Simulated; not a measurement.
# TePb (Fm-3m): zone-centre modes under pressure

Aim: how do the optical modes of TePb (Fm-3m) move with volume?

Main program and level: unnamed code; DFT LDA, scalar-relativistic, plane waves, PAW; PAW set soft_1.

## Step 1: The structure

It takes space group Fm-3m (No. 225, cubic). Conventional cell: a = 6.462 Å, b = 6.462 Å, c = 6.462 Å, α = 90.00°, β = 90.00°, γ = 90.00°. Nearest to Te lie 6 Pb at 3.23 Å. Nearest to Pb lie 6 Te at 3.23 Å. Farther neighbours and most contacts between anions are not listed.

## Step 2: Bringing the structure to rest

The cell and atoms are relaxed, since residual forces and stress would shift the frequencies.

File input.yaml:

```yaml
crystal:
  lattice:
    - [0.0, 3.231, 3.231]
    - [3.231, 0.0, 3.231]
    - [3.231, 3.231, 0.0]
  atoms:
    - { symbol: Te, position: [0.5, 0.5, 0.5] }
    - { symbol: Pb, position: [0.0, 0.0, 0.0] }
kpoints:
  mp_grid: { grid: [8, 8, 8] }
hamiltonian:
  xc: lda
  pseudopotentials: { kind: paw, paw: { folder: soft_1 }, xc_functional: pbe }
scf:
  occupations: { method: gaussian, width: 0.02 }
output:
  forces: true
  stress: true
  eigenvalues: true
  write_density: true
  write_potential: true
  elf: true
  volumetric_format: npy
relax:
  adjacent_minimum: "off"
  f_tol: 0.005
  max_steps: 80
  cell: { stress_tol: 0.05 }
```

Command:

```bash
$ dft run input.yaml --threads 4 --pin off --max-ram 10240MiB --backend cpu --events-out ev --progress --plain --runs-dir out
```

Numbers of over 12 decimals in the logs are rounded to 6 here.

The log of the run:

```text
Engine: dft, aarch64-unknown-linux-gnu
Pseudopotentials: kind: paw
Pseudopotential: Te, paw, valence charge 16, recommended cutoff 420 eV (normal), soft_1/Te.paw
Pseudopotential: Pb, paw, valence charge 14, recommended cutoff 420 eV (normal), soft_1/Pb.paw
Functional definition: SPW92
  exchange = slater_x
  correlation = pw_c
Crystal: 2 atoms, lattice volume = 67.459 Å³
Basis set: ecut = 420 eV, 1363 PW (Γ)
Bands: 19, of which v1, the nominal top of the filled ones, is band 15 counted from 1 (14 counted from 0)
Symmetry: 48 space group operations
Space group: Fm-3m (ITA 225), of the structure as read, at distance tolerance 4.1e-5 Å
k-points: 29 of 512
Non-local potential: Te, projectors of the file, l = 0: 2, l = 1: 2, l = 2: 2, l = 3: 1
Non-local potential: Pb, projectors of the file, l = 0: 2, l = 1: 2, l = 2: 2, l = 3: 1
PAW form: soft (Blöchl's): semilocal exchange-correlation on the pseudo side does not see the compensation charge
PAW frozen core: Te, regenerated for the run's functional, and the local potential with it (the file was generated under x = pbe(κ = 0.804, μ = 0.219515), c = pbe(β = 0.066725))
PAW frozen core: Pb, regenerated for the run's functional, and the local potential with it (the file was generated under x = pbe(κ = 0.804, μ = 0.219515), c = pbe(β = 0.066725))
PAW one-centre angular grid: Te, 590 points (default); XC on 64 Gauss nodes
PAW one-centre angular grid: Pb, 590 points (default); XC on 64 Gauss nodes
Initial density: superposition of atomic densities (chi_scale 0.1, normalization cell, long waves kept (reshape's long-wave potential 0.00 eV rms))
Initial wavefunctions: pseudopotential atomic-orbital guess
Functional: x = slater, c = lda
SCF iter   1: F=—  HF=-18432.541408 eV  |F-HF|=—  |Δ(HF+E_count)|=         —  Δρ=2.57e-2  dr2=1.25e0  ethr=3.10e-3  ⟨swp⟩=7.8  Hψ=3215  notcnv=0
preconditioner: auto → none  [insulator: Δε(μ)=0.960 eV  Ē_g=14.171 eV  σ=0.020 eV  W_gap=1.00  n_scr=14 (ndim 8)  ℏωp=20.2 eV  f_vac=0.000  D(μ)=0.00/eV (n_scr^D=0)  ε∞_Penn≈3.0]
SCF iter   2: F=—  HF=-18432.162861 eV  |F-HF|=—  |Δ(HF+E_count)|=   3.79e-1  Δρ=9.22e-3  dr2=1.13e-1  ethr=3.10e-3  ⟨swp⟩=4.0  Hψ=1306  notcnv=0
SCF iter   3: F=—  HF=-18432.119224 eV  |F-HF|=—  |Δ(HF+E_count)|=   4.36e-2  Δρ=2.95e-3  dr2=5.10e-3  ethr=3.78e-4  ⟨swp⟩=3.2  Hψ=1362  notcnv=0
SCF iter   4: F=—  HF=-18432.117809 eV  |F-HF|=—  |Δ(HF+E_count)|=   1.41e-3  Δρ=6.10e-4  dr2=2.28e-4  ethr=1.70e-5  ⟨swp⟩=2.9  Hψ=1070  notcnv=0
SCF iter   5: F=—  HF=-18432.117765 eV  |F-HF|=—  |Δ(HF+E_count)|=   4.40e-5  Δρ=6.39e-5  dr2=2.34e-6  ethr=7.60e-7  ⟨swp⟩=2.1  Hψ=715  notcnv=0
SCF iter   6: F=—  HF=-18432.117764 eV  |F-HF|=—  |Δ(HF+E_count)|=   1.18e-6  Δρ=1.51e-5  dr2=5.73e-8  ethr=3.33e-10  ⟨swp⟩=12.7  Hψ=5288  notcnv=0
SCF iter   7: F=-18432.117764 eV  HF=-18432.117764 eV  |F-HF|=4.27e-9  |Δ(HF+E_count)|=   4.18e-8  Δρ=3.01e-6  dr2=6.62e-9  ethr=1.91e-10  ⟨swp⟩=6.4  Hψ=3223  notcnv=0
SCF 1 converged in 7 iterations: F = -18432.117764 eV  dr2 = 6.62e-9
  greatest PAW one-centre occupation: 0.999 electrons in one spin orbital (limit 2), on the Te atom at site 0 (counted from 0), in its partial waves of l = 2
relax step   1: F+E_penalty+E_count = -18432.11776387 eV  Δ(F+E_penalty+E_count) = +0.000e0 eV  max|allowed force component| = 1.749e-29 eV/Å  Δτ_max = 0.0000 Å  P = -1.700 GPa  Ω = 67.459 Å³  (7 SCF iters, dr2 threshold 1.00e-7 eV, accepted)
Crystal: 2 atoms, lattice volume = 64.089 Å³
Basis set: ecut = 420 eV, 1243 PW (Γ)
Initial density: handed on by an earlier stage of this run
Initial wavefunctions: those handed on with the density
iter 1 solved again at ethr=2.34e-6 eV; its pass at ethr=3.10e-3 eV (dr2=7.02e-4 eV) is discarded
SCF iter   1: F=—  HF=-18432.130581 eV  |F-HF|=—  |Δ(HF+E_count)|=         —  Δρ=9.24e-4  dr2=6.57e-4  ethr=2.34e-6  ⟨swp⟩=3.0  Hψ=4363  notcnv=0
preconditioner: auto → none  [insulator: Δε(μ)=0.549 eV  Ē_g=14.804 eV  σ=0.020 eV  W_gap=1.00  n_scr=14 (ndim 8)  ℏωp=20.7 eV  f_vac=0.005  D(μ)=0.00/eV (n_scr^D=0)  ε∞_Penn≈3.0]
SCF iter   2: F=—  HF=-18432.130482 eV  |F-HF|=—  |Δ(HF+E_count)|=   9.93e-5  Δρ=4.12e-4  dr2=1.30e-4  ethr=2.19e-6  ⟨swp⟩=1.0  Hψ=551  notcnv=0
SCF iter   3: F=—  HF=-18432.130473 eV  |F-HF|=—  |Δ(HF+E_count)|=   8.26e-6  Δρ=4.34e-5  dr2=6.91e-7  ethr=4.35e-7  ⟨swp⟩=2.0  Hψ=625  notcnv=0
iter 4 did not close the SCF: its close was put off for the readings that it lacked (scf_convergence_deferred on its scf_iter line)
SCF iter   4: F=-18432.130473 eV  HF=-18432.130473 eV  |F-HF|=7.75e-9  |Δ(HF+E_count)|=   8.54e-8  Δρ=1.60e-5  dr2=7.11e-8  ethr=2.30e-9  ⟨swp⟩=2.8  Hψ=1079  notcnv=0
iter 5 did not close the SCF: its close was put off for the readings that it lacked (scf_convergence_deferred on its scf_iter line)
SCF iter   5: F=-18432.130473 eV  HF=-18432.130473 eV  |F-HF|=1.56e-9  |Δ(HF+E_count)|=   4.04e-9  Δρ=1.67e-6  dr2=1.57e-9  ethr=2.37e-10  ⟨swp⟩=2.0  Hψ=771  notcnv=0
SCF iter   6: F=-18432.130473 eV  HF=-18432.130473 eV  |F-HF|=1.46e-11  |Δ(HF+E_count)|=  6.62e-10  Δρ=2.57e-7  dr2=3.89e-11  ethr=5.24e-12  ⟨swp⟩=6.5  Hψ=3420  notcnv=0
SCF 2 converged in 6 iterations: F = -18432.130473 eV  dr2 = 3.89e-11
relax step   2: F+E_penalty+E_count = -18432.13047340 eV  Δ(F+E_penalty+E_count) = -1.271e-2 eV  max|allowed force component| = 4.838e-29 eV/Å  Δτ_max = 0.0000 Å  P = +0.674 GPa  Ω = 64.089 Å³  energy of the carried Pulay correction = +7.215e-4 eV  (6 SCF iters, dr2 threshold 2.00e-7 eV, accepted)
Crystal: 2 atoms, lattice volume = 65.012 Å³
iter 1 solved again at ethr=3.66e-7 eV; its pass at ethr=3.10e-3 eV (dr2=1.10e-4 eV) is discarded
SCF iter   1: F=—  HF=-18432.132060 eV  |F-HF|=—  |Δ(HF+E_count)|=         —  Δρ=2.63e-4  dr2=5.44e-5  ethr=3.66e-7  ⟨swp⟩=2.8  Hψ=3954  notcnv=0
preconditioner: auto → none  [insulator: Δε(μ)=0.578 eV  Ē_g=14.754 eV  σ=0.020 eV  W_gap=1.00  n_scr=14 (ndim 8)  ℏωp=20.6 eV  f_vac=0.009  D(μ)=0.00/eV (n_scr^D=0)  ε∞_Penn≈2.9]
SCF iter   2: F=—  HF=-18432.132053 eV  |F-HF|=—  |Δ(HF+E_count)|=   6.96e-6  Δρ=1.21e-4  dr2=1.13e-5  ethr=1.81e-7  ⟨swp⟩=1.0  Hψ=551  notcnv=0
iter 3 did not close the SCF: its close was put off for the readings that it lacked (scf_convergence_deferred on its scf_iter line)
SCF iter   3: F=-18432.132053 eV  HF=-18432.132053 eV  |F-HF|=7.79e-9  |Δ(HF+E_count)|=   4.36e-7  Δρ=1.30e-5  dr2=4.08e-8  ethr=3.77e-8  ⟨swp⟩=2.0  Hψ=656  notcnv=0
iter 4 did not close the SCF: its close was put off for the readings that it lacked (scf_convergence_deferred on its scf_iter line)
SCF iter   4: F=-18432.132053 eV  HF=-18432.132053 eV  |F-HF|=4.78e-9  |Δ(HF+E_count)|=   5.85e-8  Δρ=4.77e-6  dr2=8.43e-9  ethr=1.36e-10  ⟨swp⟩=2.2  Hψ=877  notcnv=0
iter 5 did not close the SCF: its close was put off for the readings that it lacked (scf_convergence_deferred on its scf_iter line)
SCF iter   5: F=-18432.132053 eV  HF=-18432.132053 eV  |F-HF|=8.66e-10  |Δ(HF+E_count)|=   1.60e-9  Δρ=1.42e-6  dr2=9.06e-10  ethr=2.81e-11  ⟨swp⟩=2.0  Hψ=827  notcnv=0
SCF iter   6: F=-18432.132053 eV  HF=-18432.132053 eV  |F-HF|=1.46e-11  |Δ(HF+E_count)|=  4.55e-10  Δρ=2.37e-7  dr2=2.70e-11  ethr=3.02e-12  ⟨swp⟩=6.0  Hψ=3090  notcnv=0
SCF 3 converged in 6 iterations: F = -18432.132053 eV  dr2 = 2.70e-11
relax step   3: F+E_penalty+E_count = -18432.13205305 eV  Δ(F+E_penalty+E_count) = -1.580e-3 eV  max|allowed force component| = 1.124e-29 eV/Å  Δτ_max = 0.0000 Å  P = -0.045 GPa  Ω = 65.012 Å³  energy of the carried Pulay correction = +5.179e-4 eV  (6 SCF iters, dr2 threshold 2.00e-7 eV, accepted)
Initial wavefunctions: pseudopotential atomic-orbital guess (no wavefunctions were taken with the density)
iter 1 solved again at ethr=2.25e-7 eV; its pass at ethr=3.10e-3 eV (dr2=6.75e-5 eV) is discarded
SCF iter   1: F=—  HF=-18432.131543 eV  |F-HF|=—  |Δ(HF+E_count)|=         —  Δρ=5.30e-5  dr2=3.26e-7  ethr=2.25e-7  ⟨swp⟩=3.3  Hψ=4874  notcnv=0
preconditioner: auto → none  [insulator: Δε(μ)=0.578 eV  Ē_g=14.755 eV  σ=0.020 eV  W_gap=1.00  n_scr=14 (ndim 8)  ℏωp=20.6 eV  f_vac=0.009  D(μ)=0.00/eV (n_scr^D=0)  ε∞_Penn≈2.9]
SCF iter   2: F=—  HF=-18432.131545 eV  |F-HF|=—  |Δ(HF+E_count)|=   1.60e-6  Δρ=2.43e-5  dr2=5.73e-8  ethr=1.09e-9  ⟨swp⟩=2.3  Hψ=982  notcnv=0
SCF iter   3: F=—  HF=-18432.131545 eV  |F-HF|=—  |Δ(HF+E_count)|=   1.71e-8  Δρ=4.64e-6  dr2=2.08e-9  ethr=1.91e-10  ⟨swp⟩=2.0  Hψ=986  notcnv=0
SCF iter   4: F=—  HF=-18432.131545 eV  |F-HF|=—  |Δ(HF+E_count)|=   1.06e-9  Δρ=5.00e-7  dr2=5.56e-11  ethr=6.92e-12  ⟨swp⟩=2.0  Hψ=775  notcnv=0
iter 5 did not close the SCF: its close was put off for the readings that it lacked (scf_convergence_deferred on its scf_iter line)
SCF iter   5: F=-18432.131545 eV  HF=-18432.131545 eV  |F-HF|=3.64e-12  |Δ(HF+E_count)|=  1.46e-11  Δρ=8.02e-8  dr2=1.49e-12  ethr=1.00e-12  ⟨swp⟩=1.0  Hψ=551  notcnv=0
SCF iter   6: F=-18432.131545 eV  HF=-18432.131545 eV  |F-HF|=3.64e-12  |Δ(HF+E_count)|=  3.64e-12  Δρ=6.70e-9  dr2=1.10e-14  ethr=1.00e-12  ⟨swp⟩=5.1  Hψ=2543  notcnv=0
SCF 4 converged in 6 iterations: F = -18432.131545 eV  dr2 = 1.10e-14
relax step   4: F+E_penalty+E_count = -18432.13154490 eV  Δ(F+E_penalty+E_count) = +5.082e-4 eV  max|allowed force component| = 1.537e-29 eV/Å  Δτ_max = 0.0000 Å  P = -0.048 GPa  Ω = 65.012 Å³  stress off target by 4.79e-2 GPa  SCF on the basis re-selected at this cell (its energy is not comparable with the rows above)  (6 SCF iters)
basis re-selected at this cell: Δ(F+E_penalty+E_count) = +5.082e-4 eV, ΔP = -0.003 GPa vs the last step (what re-selecting the basis moved, of the pressure what is left beyond the Pulay correction that the steps carried, after the strain that the cell walked since its last selection, with what the two solves' SCF thresholds leave and, on support functions, any second-order correction that the steps lacked; it is no m [...]
SCF converged after 6 iterations
Free energy (F): -18432.131545 eV
Harris-Foulkes:  -18432.131545 eV  (|F-HF|=3.64e-12)
Internal energy: -18432.131545 eV  (E = F + TS)
E sigma→0 (E₀):  -18432.131545 eV
Fermi energy:    9.320522 eV
--- Per-component energies (eV) ---
  E_band       = -308.072273
  E_kinetic    = 467.049150
  E_local      = -2671.319339  (includes V_loc(G=0)·N_el)
  E_nonlocal   = 381.256050
  E_hartree    = 1213.259537
  E_xc         = -327.274364
  E_vxc        = -242.489057  (∫ρ·V_xc dr)
  E_paw        = -14607.421443  (= ΣΔE_a)
  E_vpaw       = -669.088214  (= ΣTr[D̂ρ^β])
  E_aug_tail   = 0.000065  (compensation charges beyond the density's cutoff)
  E_ewald      = -2888.282218
  E_core_change = 0.601018  (= ΣΔE_core)
  E_smearing   = -0.000000  (= −TS)
  E_closure    = 0.000000  (closes the sum)
  Σ components = -18432.131545   (vs F -18432.131545, Δ=0.00e0)
--- Forces (eV/Å), atoms counted from 1 ---
  atom   1  Te     0.00000000    -0.00000000     0.00000000
  atom   2  Pb    -0.00000000     0.00000000    -0.00000000
  max |Σ_I F_I| component: 3.03e-29 eV/Å
--- Stress (GPa, compression-positive) ---
       -0.047874      -0.000000      -0.000000
       -0.000000      -0.047874      -0.000000
       -0.000000      -0.000000      -0.047874
  P = ⅓ Tr σ = -0.0479 GPa (-0.479 kbar)
--- Band table (eV; the first three rows and the last of 29) ---
  k-point 0: bands = [... 11 lower, 3.3865, 7.5677, 7.5677, 7.5677, 13.0793, 13.0793, 13.0793, 14.8097]
  k-point 1: bands = [... 11 lower, 2.9101, 7.6108, 7.6108, 7.8388, 12.2773, 12.4677, 12.4677, 14.5938]
  k-point 2: bands = [... 11 lower, 1.8584, 7.7450, 7.7450, 8.3220, 11.0661, 11.4064, 11.4064, 14.9046]
  k-point 28: bands = [... 11 lower, 0.8205, 4.9952, 4.9952, 8.6435, 10.5989, 14.2364, 14.2364, 15.9309]
--- Relaxed structure (3 steps of the walk, 3 accepted, 1 SCFs on fresh bases) ---
  F+E_penalty+E_count = -18432.13154490 eV   max|allowed force component| = 1.537e-29 eV/Å   (the final SCF, on the basis selected at the relaxed cell)
  cell:  # Å, volume = 65.0115 Å³
    - [0, 3.191441, 3.191441]
    - [3.191441, 0.0, 3.191441]
    - [3.191441, 3.191441, 0]
  atoms:
    - { symbol: Te, position: [0.5, 0.5, 0.5] }
    - { symbol: Pb, position: [0, 0, 0] }
```

Run time: 3.1 s. Hardware: 4 threads of Arm Neoverse V1, shared host; peak memory 0.35 GiB.

The steps of the relaxation:

| step | energy less that of the first step (eV) | largest force component (eV/Å) | pressure (GPa) | volume (Å³) |
| --- | --- | --- | --- | --- |
| 1 | 0.0000 | 0.0000 | -1.70 | 67.46 |
| 2 | -0.0127 | 0.0000 | 0.67 | 64.09 |
| 3 | -0.0143 | 0.0000 | -0.05 | 65.01 |
| 4* | -0.0138 | 0.0000 | -0.05 | 65.01 |

Relaxation steps marked * repeat the geometry before them on a plane-wave basis chosen anew for their cell, so energy and pressure can jump there.

The run keeps the 48 symmetry operations that it works with, so distortions that break them were not tested.

```csv
"conventional cell, symmetrised",before,after,change
a (Å),6.462,6.383,-1.2 %
b (Å),6.462,6.383,-1.2 %
c (Å),6.462,6.383,-1.2 %
volume (Å³/atom),33.73,32.51,-3.6 %
```

The relaxed structure:

```cif
data_structure
_symmetry_space_group_name_H-M 'P 1'
_symmetry_Int_Tables_number 1
_cell_length_a 4.5134
_cell_length_b 4.5134
_cell_length_c 4.5134
_cell_angle_alpha 60.000
_cell_angle_beta 60.000
_cell_angle_gamma 60.000
_cell_volume 65.01
loop_
_atom_site_label
_atom_site_type_symbol
_atom_site_fract_x
_atom_site_fract_y
_atom_site_fract_z
_atom_site_occupancy
Te1 Te 0.50000 0.50000 0.50000 1
Pb2 Pb 0.00000 0.00000 0.00000 1
```

This step gave:

| Item | Value |
| --- | --- |
| pressure | -0.04787 GPa |
| gap on the k-mesh | 0.5784 eV |
| volume per atom | 32.51 Å³ |

Valence density in the ac plane of the conventional cell at fractional y = 0.000, with atoms of Te and Pb within 0.2 Å of it. It is the smooth field of the valence electrons, not physical close to the nuclei.

Ten steps, logarithmic in the rise over the least value, from '0' (0 e/Å³) to '9' (16 e/Å³), each cell a mean:
```
774211368974211367
653101246653111246
331000123322100123
110000011211000011
110000001110000011
221000012221000112
432100134542101234
863211357764211257
984211367875212369
974211367774211368
653111246653101246
322100123331000123
211000011110000011
110000011110000001
221000112221000012
542101234432100134
764211257863211357
875212369984211367
```
Columns run along a (6.4 Å), rows up along c (6.4 Å), edges of the conventional cell, whose origin can differ from the input's. Atoms in or near the plane, at fractional coordinates: Te at (0.50, 0.00), Te at (0.00, 0.50), Pb at (0.00, 0.00), Pb at (0.50, 0.50).

ELF in the ac plane of the conventional cell at fractional y = 0.000, with atoms of Te and Pb within 0.2 Å of it. It is the smooth field of the valence electrons, not physical close to the nuclei.

Values, 10 rows by 16 columns, each cell a mean:
```
0.16 0.33 0.40 0.28 0.44 0.59 0.40 0.18 0.14 0.30 0.54 0.55 0.30 0.34 0.39 0.21
0.37 0.35 0.26 0.16 0.25 0.51 0.58 0.55 0.54 0.58 0.57 0.36 0.16 0.21 0.32 0.37
0.45 0.41 0.30 0.15 0.10 0.18 0.29 0.36 0.37 0.33 0.23 0.11 0.11 0.24 0.37 0.44
0.46 0.53 0.59 0.44 0.21 0.25 0.37 0.39 0.38 0.38 0.31 0.20 0.31 0.58 0.57 0.48
0.08 0.23 0.51 0.56 0.32 0.36 0.37 0.12 0.07 0.26 0.41 0.29 0.46 0.58 0.36 0.11
0.14 0.30 0.54 0.55 0.30 0.34 0.39 0.21 0.16 0.33 0.40 0.28 0.44 0.59 0.40 0.18
0.54 0.58 0.57 0.36 0.16 0.21 0.32 0.37 0.37 0.35 0.26 0.16 0.25 0.51 0.58 0.55
0.37 0.33 0.23 0.11 0.11 0.24 0.37 0.44 0.45 0.41 0.30 0.15 0.10 0.18 0.29 0.36
0.38 0.38 0.31 0.20 0.31 0.58 0.57 0.48 0.46 0.53 0.59 0.44 0.21 0.25 0.37 0.39
0.07 0.26 0.41 0.29 0.46 0.58 0.36 0.11 0.08 0.23 0.51 0.56 0.32 0.36 0.37 0.12
```
Columns run along a (6.4 Å), rows up along c (6.4 Å), edges of the conventional cell, whose origin can differ from the input's. Atoms in or near the plane, at fractional coordinates: Te at (0.50, 0.00), Te at (0.00, 0.50), Pb at (0.00, 0.00), Pb at (0.50, 0.50).

Electrostatic potential energy in the ac plane of the conventional cell at fractional y = 0.000, with atoms of Te and Pb within 0.2 Å of it. With pseudopotentials it is smooth inside the atoms' cores, unlike the true potential.

Ten even steps from '0' (-33 eV) to '9' (13 eV), each cell a mean:
```
002798528952798500
015899732325899720
468999975468999875
889999998899999998
999999999999999999
789999987788999987
247999852137899852
624898610003899625
962798400101798439
952798500002798528
325899720015899732
468999875468999975
899999998889999998
999999999999999999
788999987789999987
137899852247999852
003899625624898610
101798439962798400
```
Columns run along a (6.4 Å; values clipped at the 3rd and 97th percentile), rows up along c (6.4 Å), edges of the conventional cell, whose origin can differ from the input's. Atoms in or near the plane, at fractional coordinates: Te at (0.50, 0.00), Te at (0.00, 0.50), Pb at (0.00, 0.00), Pb at (0.50, 0.50).

In this step the volume went from 33.73 to 32.51 Å³/atom.

## Step 3: Relaxation

The relaxation is repeated from its end, on the mesh and smearing that suit the cell and gap now reached.

input.yaml, the sections that differ from step 2:

```yaml
crystal:
  lattice:
    - [0.0, 3.191440837, 3.191440837]
    - [3.191440837, 0.0, 3.191440837]
    - [3.191440837, 3.191440837, 0.0]
  atoms:
    - { symbol: Te, position: [0.5, 0.5, 0.5] }
    - { symbol: Pb, position: [0.0, 0.0, 0.0] }
kpoints:
  mp_grid: { grid: [10, 10, 10] }
output:
  forces: true
  stress: true
  eigenvalues: true
# hamiltonian, scf, relax: as in step 2
```

The log of the run:

```text
[...]
Crystal: 2 atoms, lattice volume = 65.012 Å³
Basis set: ecut = 420 eV, 1243 PW (Γ)
Bands: 19, of which v1, the nominal top of the filled ones, is band 15 counted from 1 (14 counted from 0)
Symmetry: 48 space group operations
[...]
k-points: 47 of 1000
[...]
k-point 46: bands = [... 11 lower, 0.9085, 4.7593, 5.2886, 8.2142, 11.1645, 13.6770, 14.8035, 15.4389]
--- Relaxed structure (2 steps of the walk, 2 accepted, 1 SCFs on fresh bases) ---
[...]
cell:  # Å, volume = 64.8989 Å³
    - [0, 3.189597, 3.189597]
    - [3.189597, 0, 3.189597]
    - [3.189597, 3.189597, 0]
  atoms:
    - { symbol: Te, position: [0.5, 0.5, 0.5] }
    - { symbol: Pb, position: [0, 0, 0] }
[key lines of the parts left out:]
SCF converged after 7 iterations
Free energy (F): -18432.131847 eV
Fermi energy:    9.348023 eV
P = ⅓ Tr σ = 0.0259 GPa (0.259 kbar)
```

Elapsed: 3.3 s, on 4 threads; peak memory 0.38 GiB.

Little changed from the start: no atom moved by 0.005 Å and no cell edge by 0.1 %.

Numbers from this step:

```
pressure          : 0.02589 GPa
gap on the k-mesh : 0.5748 eV
volume per atom   : 32.45 Å³
```

In this step the volume went from 32.51 to 32.45 Å³/atom.

## Step 4: Tight relaxation

A first tight relaxation and response on 12×12×12 k points, not shown, drew a warning on the mesh, so the tight relaxation is repeated on 20×20×20 points.

input.yaml, the sections that differ from step 3:

```yaml
crystal:
  lattice:
    - [0.0, 3.1901259365, 3.1901259365]
    - [3.1901259365, 0.0, 3.1901259365]
    - [3.1901259365, 3.1901259365, 0.0]
  atoms:
    - { symbol: Te, position: [0.5, 0.5, 0.5] }
    - { symbol: Pb, position: [0.0, 0.0, 0.0] }
kpoints:
  mp_grid: { grid: [20, 20, 20] }
scf:
  occupations: { method: fixed }
relax:
  adjacent_minimum: "off"
  f_tol: 0.001
  max_steps: 60
  cell: { stress_tol: 0.01 }
# hamiltonian, output: as in step 3
```

The log of the run:

```text
[...]
Crystal: 2 atoms, lattice volume = 64.931 Å³
Basis set: ecut = 420 eV, 1243 PW (Γ)
Bands: 19, of which v1, the nominal top of the filled ones, is band 15 counted from 1 (14 counted from 0)
Symmetry: 48 space group operations
[...]
k-points: 256 of 8000
[...]
k-point 255: bands = [... 11 lower, 0.8369, 5.0067, 5.0067, 8.6620, 10.6186, 14.2567, 14.2567, 15.9553]
--- Relaxed structure (1 steps of the walk, 1 accepted, 1 SCFs on fresh bases) ---
[...]
cell:  # Å, volume = 64.9312 Å³
    - [0.0, 3.1901259365, 3.1901259365]
    - [3.1901259365, 0.0, 3.1901259365]
    - [3.1901259365, 3.1901259365, 0.0]
  atoms:
    - { symbol: Te, position: [0.5, 0.5, 0.5] }
    - { symbol: Pb, position: [0.0, 0.0, 0.0] }
[key lines of the parts left out:]
SCF converged after 6 iterations
Free energy (F): -18432.131796 eV
Fermi energy:    9.052294 eV
P = ⅓ Tr σ = -0.0005 GPa (-0.005 kbar)
```

The job ended after 11 s (4 threads; peak memory 0.55 GiB).

Little changed from the start: no atom moved by 0.005 Å and no cell edge by 0.1 %.

Numbers from this step:

```yaml
pressure: -4.93e-4 GPa
gap_on_the_k_mesh: 0.5759 eV
volume_per_atom: 32.47 Å³
```

The forces vanish by symmetry and the pressure is 0.000 GPa, within the tolerances set. The cell now holds 32.47 Å³/atom.

[end of part 1 of 3]

[Logs are printed without paths, hosts, clocks, repeated set-up lines and the standing remarks that a program may print on its own settings, such as how far it seeks lower states.]

[Hosts, paths, dates, database ids (printed as entryN), source tags and the programs' standing remarks are cut or masked in the printed files.]
